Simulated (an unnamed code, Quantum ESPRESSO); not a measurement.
## RbBr (Fm-3m): Raman and infrared activity: A second program

unnamed code; DFT LDA, scalar-relativistic, plane waves, PseudoDojo norm-conserving pseudopotentials.

A second program on the same cell, potentials, cutoff and meshes tests the implementation of the phonon response, not its convergence. Its field response is summed in its own way. Its k mesh is centred on Γ.

The database entry behind the starting cell differs from later determinations by our own check (about 0.5 % short), so it need not match the best structure at ambient conditions.

Input file input.yaml:

```yaml
crystal:
  lattice:
    - [-3.333433423, 0.0, 3.333433423]
    - [0.0, 3.333433423, 3.333433423]
    - [-3.333433423, 3.333433423, 0.0]
  atoms:
    - { symbol: Rb, position: [0.0, 0.0, 0.0] }
    - { symbol: Br, position: [0.5, 0.5, 0.5] }
kpoints:
  mp_grid: { grid: [6, 6, 6] }
hamiltonian:
  xc: lda
  pseudopotentials: { kind: nc, accuracy: standard }
scf:
  occupations: { method: fixed }
output:
  eigenvalues: true
basis:
  ecutwfc: 598.65
phonons:
  method: dfpt
  dielectric: true
  rigid_motions: translations
  raman: true
```

The run is started by

```
$ dft run input.yaml --threads 2 --pin off --max-ram 4096MiB --backend cpu --events-out ev --progress --plain --runs-dir out
```

Before running it: what should come out for the lowest optical zone centre mode and infrared spectrum?

2 atoms give 3 optical modes at Γ; symmetry groups them and decides which can show, and 1 distinct line is stronger than 1 % of the strongest. The crystal has an inversion centre, so only odd (u) modes absorb infrared light.

Numbers from this step:

```yaml
sum_rule_residual_before_enforcement: 3.20e-4 eV/Å²
miss_of_the_charge_sum_rule: 1.81e-4 e
estimated_error_of_the_dielectric_tensor: 0.005268
estimated_error_of_the_born_charges: 0.009559 e
highest_optical_zone_centre_mode_no_lo_to_term: 99.52 cm⁻¹
lowest_optical_zone_centre_mode: 99.52 cm⁻¹
mean_high_frequency_dielectric_constant: 2.731
mean_static_dielectric_constant: 4.848
```

Transverse modes. Lines of the infrared spectrum (strongest = 100):

```csv
position (cm⁻¹),label,"IR intensity ((D/Å)²/amu), degenerate modes summed, relative"
100,T1u,100
```

Run time: 62 s on 2 threads of Intel Xeon Platinum 8488C (Sapphire Rapids), shared host (unnamed code, DFPT phonons and Raman tensors, LDA, RbBr, 2 atoms, k-mesh 6×6×6, cutoff 598.6 eV).

[Host names and launcher messages were left out of these logs when they were recorded.]

[Logs are printed without paths, hosts, clocks, repeated set-up lines and the standing remarks that a program may print on its own settings, such as how far it seeks lower states.]

[Hosts, paths, dates, database ids (printed as entryN), source tags and the programs' standing remarks are cut or masked in the printed files.]

[This study's Quantum ESPRESSO runs used a patched development version (8.0dev).]
